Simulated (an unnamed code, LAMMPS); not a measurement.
**What do other settings change for glassy 77Na2O-23TiO2 (mol %) (66 atoms)?**

Density of this cell: 2.97 g/cm³. The cell holds 66 atoms: 34 Na, 5 Ti and 27 O. Cell: a = 9.332 Å, b = 9.332 Å, c = 9.332 Å, α = 90.0°, β = 90.0°, γ = 90.0°. 66 atoms (34 Na, 5 Ti, 27 O) placed at random at 3.15 g/cm³, melted at 4000 K for 10 ps at fixed volume with the Morse and Coulomb pair potential with partial charges (Pedone, Malavasi, Menziani, Cormack and Segre, J. Phys. Chem. B 110, 11780 (2006)). Quenched from 4000 K to 300 K at 10 K/ps and fixed volume, held 10 ps at zero pressure.

Geometry: as built.

Reference run: Kohn-Sham DFT, PBE, PAW (set soft_2), plane waves (unnamed code), cutoff 420 eV, Γ point, gaussian smearing of 0.025 eV.

```
r.m.s. force component                           : 0.9707 eV/Å
pressure                                         : 8.92 GPa
gap (highest filled to lowest empty level) : 1.969 eV
SCF cycles                                       : 11
time                                             : 11 s on 4 threads of Arm Neoverse V2, shared host
```

Variants, in no order:
A. functional HSE06
B. support functions low
C. functional r2SCAN (500 eV)

Q: Order the variants from the smallest to the largest r.m.s. change of the forces.

B, C, A.

```tsv
variant	Δ force, r.m.s. (meV/Å)	share of r.m.s. force (%)
B. support functions low	1.24	0.128
C. functional r2SCAN (500 eV)	43.6	4.49
A. functional HSE06	121	12.4
```

[Logs are printed without paths, hosts, clocks, repeated set-up lines and the standing remarks that a program may print on its own settings, such as how far it seeks lower states.]

[Hosts, paths, dates, database ids (printed as entryN), source tags and the programs' standing remarks are cut or masked in the printed files.]
